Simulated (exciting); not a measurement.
# Electron–core-hole interaction in the O K spectrum of ZrO2 (Cubic zirconia)

How far do the exchange and direct terms reshape the O K edge of ZrO2 (Cubic zirconia)?

Method: X-ray absorption, core-level Bethe-Salpeter equation, exchange and statically screened direct term, Tamm-Dancoff, all-electron LAPW+lo PBE, in exciting sodium.

The database entry behind the starting cell differs from later determinations by our own check (about 0.5 % short), so it need not match the best structure at ambient conditions.

## 1. Starting point

Symmetry: Fm-3m, No. 225, cubic system. The conventional cell has a = 5.070 Å, b = 5.070 Å, c = 5.070 Å, α = 90.00°, β = 90.00°, γ = 90.00°. Zr has 8 O at 2.20 Å nearest. O has 4 Zr at 2.20 Å nearest. Farther neighbours and most contacts between anions are not listed.

As a file:

```cif
data_structure
_symmetry_space_group_name_H-M 'P 1'
_symmetry_Int_Tables_number 1
_cell_length_a 3.5850
_cell_length_b 3.5850
_cell_length_c 3.5850
_cell_angle_alpha 60.000
_cell_angle_beta 60.000
_cell_angle_gamma 60.000
_cell_volume 32.58
loop_
_atom_site_label
_atom_site_type_symbol
_atom_site_fract_x
_atom_site_fract_y
_atom_site_fract_z
_atom_site_occupancy
Zr1 Zr 0.00000 0.00000 0.00000 1
O2 O 0.75000 0.75000 0.75000 1
O3 O 0.25000 0.25000 0.25000 1
```

Differences between curves are given as r.m.s. difference over r.m.s. height.

## 2. Ground state

The species files are the program's own, with muffin-tin radii set in the input.

The input, input.xml:

```
<input>
  <title>ZrO2</title>
  <structure speciespath="." autormt="false" epslat="1.0e-5">
    <crystal>
      <basevect>0.0000000000 4.7904557250 4.7904557250</basevect>
      <basevect>4.7904557250 0.0000000000 4.7904557250</basevect>
      <basevect>4.7904557250 4.7904557250 0.0000000000</basevect>
    </crystal>
    <species speciesfile="Zr.xml" rmt="2.240">
      <atom coord="0.0000000000 0.0000000000 0.0000000000"/>
    </species>
    <species speciesfile="O.xml" rmt="1.784">
      <atom coord="0.7500000000 0.7500000000 0.7500000000"/>
      <atom coord="0.2500000000 0.2500000000 0.2500000000"/>
    </species>
  </structure>
  <groundstate do="fromscratch" xctype="GGA_PBE" ngridk="5 5 5" rgkmax="7" gmaxvr="14" nempty="8" swidth="0.001" maxscl="100" epsengy="1e-5"/>
</input>
```

Started as:

```bash
$ OMP_NUM_THREADS=1 mpirun -n 4 exciting
```

Log:

```text
EXCITING SODIUM started
********************************************************************************
* Ground-state run starting from atomic densities                              *
********************************************************************************
+ Starting initialization                                                      +
 Lattice vectors (cartesian) :
      0.0000000000      4.7904557250      4.7904557250
      4.7904557250      0.0000000000      4.7904557250
      4.7904557250      4.7904557250      0.0000000000
 Reciprocal lattice vectors (cartesian) :
     -0.6558024610      0.6558024610      0.6558024610
      0.6558024610     -0.6558024610      0.6558024610
      0.6558024610      0.6558024610     -0.6558024610
 Unit cell volume                           :     219.8672211689
 Brillouin zone volume                      :       1.1281818732
 Species :    1 (Zr)
     parameters loaded from                 :    Zr.xml
     name                                   :    zirconium
     nuclear charge                         :     -40.00000000
     electronic charge                      :      40.00000000
     atomic mass                            :  166291.17910000
     muffin-tin radius                      :       2.24000000
     # of radial points in muffin-tin       :     400
     atomic positions (lattice) :
       1 :   0.00000000  0.00000000  0.00000000
 Species :    2 (O)
     parameters loaded from                 :    O.xml
     name                                   :    oxygen
     nuclear charge                         :      -8.00000000
     electronic charge                      :       8.00000000
     atomic mass                            :   29165.12203000
     muffin-tin radius                      :       1.78400000
     # of radial points in muffin-tin       :     250
     atomic positions (lattice) :
       1 :   0.75000000  0.75000000  0.75000000
       2 :   0.25000000  0.25000000  0.25000000
 Total number of atoms per unit cell        :       3
 Spin treatment                             :    spin-unpolarised
 Number of Bravais lattice symmetries       :      48
 Number of crystal symmetries               :      48
 k-point grid                               :       5    5    5
 Total number of k-points                   :      10
 k-point set is reduced with crystal symmetries
 R^MT_min * |G+k|_max (rgkmax)              :       7.00000000
 Species with R^MT_min                      :       2 (O)
 Maximum |G+k| for APW functions            :       3.92376682
 Maximum |G| for potential and density      :      14.00000000
 G-vector grid sizes                        :      32    32    32
 Total number of G-vectors                  :   10081
 Maximum angular momentum used for
     APW functions                          :       8
     computing H and O matrix elements      :       8
     potential and density                  :       8
     inner part of muffin-tin               :       2
 Total nuclear charge                       :     -56.00000000
 Total electronic charge                    :      56.00000000
 Total core charge                          :      32.00000000
 Total valence charge                       :      24.00000000
 Number of empty states                     :       8
 Total number of valence states             :      21
 Maximum Hamiltonian size                   :     250
 Maximum number of plane-waves              :     229
 Total number of local-orbitals             :      21
 Exchange-correlation type                  :      20
     Perdew-Burke-Ernzerhof, Phys. Rev. Lett. 77, 3865 (1996)
     Generalised gradient approximation (GGA)
 Smearing scheme                            :    Gaussian
 Smearing width                             :       0.00100000
 Using multisecant Broyden potential mixing
+ Ending initialization                                                        +
********************************************************************************
* Groundstate module started                                                   *
********************************************************************************
 Output level for this task is set to normal
+ Self-consistent loop started                                                 +
 Density and potential initialised from atomic data
+ SCF iteration number :    1                                                  +
 Total energy                               :     -3746.45429542
 _______________________________________________________________
 Fermi energy                               :         0.29706576
 Kinetic energy                             :      3874.76753004
 Coulomb energy                             :     -7489.16379319
 Exchange energy                            :      -129.46652838
 Correlation energy                         :        -2.59150389
 DOS at Fermi energy (states/Ha/cell)       :         0.00000000
 Electron charges :
     core                                   :        32.00000000
     core leakage                           :         0.00003791
     valence                                :        24.00000000
     interstitial                           :         2.92349517
     charge in muffin-tin spheres :
                  atom     1    Zr          :        36.37702970
                  atom     2     O          :         8.34973757
                  atom     3     O          :         8.34973757
     total charge in muffin-tins            :        53.07650483
     total charge                           :        56.00000000
 Estimated fundamental gap                  :         0.27300079
        valence-band maximum at    9      0.6000  0.4000  0.0000
     conduction-band minimum at    8      0.4000  0.4000  0.0000
[... further iterations ...]
| Convergence targets achieved. Performing final SCF iteration                 +
 Total energy                               :     -3749.95529246
 _______________________________________________________________
 Fermi energy                               :         0.35305571
 Kinetic energy                             :      3869.52194522
 Coulomb energy                             :     -7487.93383004
 Exchange energy                            :      -128.93367618
 Correlation energy                         :        -2.60973146
 DOS at Fermi energy (states/Ha/cell)       :         0.00000000
 Electron charges :
     core                                   :        32.00000000
     core leakage                           :         0.00003630
     valence                                :        24.00000000
     interstitial                           :         3.47674751
     charge in muffin-tin spheres :
                  atom     1    Zr          :        36.93190775
                  atom     2     O          :         7.79567237
                  atom     3     O          :         7.79567237
     total charge in muffin-tins            :        52.52325249
     total charge                           :        56.00000000
 Estimated fundamental gap                  :         0.13228575
        valence-band maximum at    9      0.6000  0.4000  0.0000
     conduction-band minimum at    1      0.0000  0.0000  0.0000
+ Self-consistent loop stopped                                                 +
 STATE.OUT is written
********************************************************************************
* Groundstate module stopped                                                   *
********************************************************************************
 Total time spent (seconds)                 :        18.47
- CAUTION! Warnings have been written in file WARNING.OUT !                    -
| EXCITING SODIUM stopped                                                      =
```

It took 20 s on 4 MPI ranks of Arm Neoverse V1, shared host.

The warnings file holds hints only, no warning.

The mesh shows a gap of 3.60 eV. Core levels (Dirac, from the valence top):

```tsv
atom	level	energy (eV)
Zr	2s1/2	-2461.8
Zr	2p1/2	-2252.9
Zr	2p3/2	-2167.1
Zr	3s1/2	-397.9
Zr	3p1/2	-320.2
Zr	3p3/2	-306.5
Zr	3d3/2	-169.5
Zr	3d5/2	-167.0
O	1s1/2	-503.9
```

## 3. A richer basis for the empty states

Each species file gets more local orbitals, built from u and its energy derivative at 0.15 Ha and u at 0.9 Ha.

input.xml is that of step 2.

The input, SPECIES.xml, added lines:

```
<lo l="L">  <!-- L = 0, 1, 2 -->
  <wf matchingOrder="0" trialEnergy="0.1500" searchE="false"/>
  <wf matchingOrder="1" trialEnergy="0.1500" searchE="false"/>
  <wf matchingOrder="0" trialEnergy="0.9000" searchE="false"/>
</lo>
```

Started as:

```bash
$ OMP_NUM_THREADS=1 mpirun -n 4 exciting
```

Log:

```text
EXCITING SODIUM started
********************************************************************************
* Ground-state run starting from atomic densities                              *
********************************************************************************
+ Starting initialization                                                      +
[... lattice and species ...]
 Spin treatment                             :    spin-unpolarised
 Number of Bravais lattice symmetries       :      48
[...]
+ Self-consistent loop stopped                                                 +
 STATE.OUT is written
********************************************************************************
* Groundstate module stopped                                                   *
********************************************************************************
 Total time spent (seconds)                 :        23.89
- CAUTION! Warnings have been written in file WARNING.OUT !                    -
| EXCITING SODIUM stopped                                                      =
[key lines of the parts left out:]
Total energy                               :     -3749.95649536
Fermi energy                               :         0.35370303
```

Wall time 26 s (4 MPI ranks).

Against the first ground state the total energy moves by -11 meV an atom and the gap by 0.00 eV.

(Part 1 of 3 ends here.)

[Banner, clock and machine lines of the logs are left out without a mark of their own.]

[Logs are printed without paths, hosts, clocks, repeated set-up lines and the standing remarks that a program may print on its own settings, such as how far it seeks lower states.]

[Hosts, paths, dates, database ids (printed as entryN), source tags and the programs' standing remarks are cut or masked in the printed files.]
